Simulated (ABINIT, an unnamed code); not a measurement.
# Tc: vibrational entropy S against temperature, fitted and tested on a withheld row

System: Tc, 2 Tc in the cell, space group P6_3/mmc. Cell as run: a = 2.727, b = 2.727, c = 4.356 Å, angles 90.0, 90.0, 120.0°, 2 atoms.

Method: DFT PBEsol, scalar-relativistic, plane waves, PseudoDojo norm-conserving pseudopotentials (ABINIT 10.8.3). Settings shared by all rows: cutoff 38 Ha, 12×12×6 k-mesh, nonlocal form Legendre, Gaussian occupations, smearing width 0.01 Ha, 3×3×2 q-mesh, DOS mesh 19×19×10. The base run prints -0.64 GPa, mostly the error of a finite basis; the relaxation, with a smoothed and higher cutoff, had brought the cell to rest. ABINIT PseudoDojo and the unnamed code, PseudoDojo differ by 0.9 cm⁻¹ in the root mean square and by 1.2 cm⁻¹ at most, 0.5 % of the highest mode compared (acoustic modes at Γ left out; ABINIT's values are those before the sum rule). These are harmonic frequencies at zero temperature: anharmonic shifts and linewidths and thermal expansion are left out. Electron-phonon sums were run after this but are left out, since no second program bore their λ out within 30 %; a λ that a log prints is not taken as a result. The cutoff lies under the value recommended for these files.

Harmonic thermodynamic functions per atom, summed over the density of states scaled to three modes an atom; melting is ignored.

Computed values, one withheld:

```
temperature (K)  vibrational entropy S (J/mol-atom/K)
              0                                  0.00
             50                                  1.94
            100                                  9.43
            200                                 22.86
            300                                 32.15
            400                                 39.02
            500                                 44.45
            600                                     ?
            700                                 52.72
            800                                 56.02
            900                                 58.94
           1000                                 61.55
```

Fit the rows given and predict the vibrational entropy S at temperature = 600 K.

**Law.** At high temperature the harmonic entropy is S = 3R [ln(T/θ₀) + 1] + b/T², with kθ₀ the geometric mean of ħω, so S − 3R ln T is a straight line in 1/T² (3R = 24.943 J/(mol K), T in K). Only rows from 300 K up are used. In symbols, S − 3R ln T = c0 + c1 (10⁴/T²), with vibrational entropy S in J/mol-atom/K.

**Fit.** Least squares on 7 rows: the means are 0.0388556 for 10⁴/T² and -110.572 for S − 3R ln T; the sums about the means are Sxx = 0.00819644 and Sxy = 0.0509737. So c1 = Sxy/Sxx = 6.219 and c0 = -110.572 − c1 × 0.0388556 = -110.814.

```
temperature (K)    10⁴/T²  S − 3R ln T  computed     fit  computed − fit
            300   0.11111    -110.1217     32.15  32.149           0.001
            400    0.0625    -110.4275     39.02  39.022          -0.002
            500      0.04    -110.5635     44.45  44.448           0.002
            700  0.020408    -110.6862     52.72  52.719           0.001
            800  0.015625    -110.7169     56.02  56.020           0.000
            900  0.012346    -110.7349     58.94  58.938           0.002
           1000      0.01    -110.7529     61.55  61.551          -0.001
```

The intercept is 3R (1 − ln θ₀), so θ₀ = exp(1 − c0/3R) = 231 K, or 161 cm⁻¹.

**Prediction.** At temperature = 600 K, 10⁴/T² = 0.027778, the fit gives S − 3R ln T = -110.6412, so the law predicts 48.920 J/mol-atom/K. The computed value is 48.92 J/mol-atom/K, within one unit of its last digit of the prediction. The row lies between fitted rows, so this is an interpolation.

Wall times in the study that this comes from, which may hold more runs than are used here (ABINIT, PBEsol, Tc, 2 atoms, k-mesh 12×12×6, cutoff 38 Ha), on shared hosts:

| run | q-mesh | hardware | wall time |
| --- | --- | --- | --- |
| single point | – | 16 MPI ranks of Arm Neoverse V2 | 8.1 s |
| phonons by linear response | 3×3×2 | 16 MPI ranks of Arm Neoverse V2 | 14 min |
| phonon density of states | 3×3×2 | 1 thread of Arm Neoverse V2 | 0.63 s |

Each time is that of one step. Some steps read the files of earlier runs, which need not all be listed here.

[Host names and launcher messages were left out of these logs when they were recorded.]

[Logs are printed without paths, hosts, clocks, repeated set-up lines and the standing remarks that a program may print on its own settings, such as how far it seeks lower states.]

[Hosts, paths, dates, database ids (printed as entryN), source tags and the programs' standing remarks are cut or masked in the printed files.]
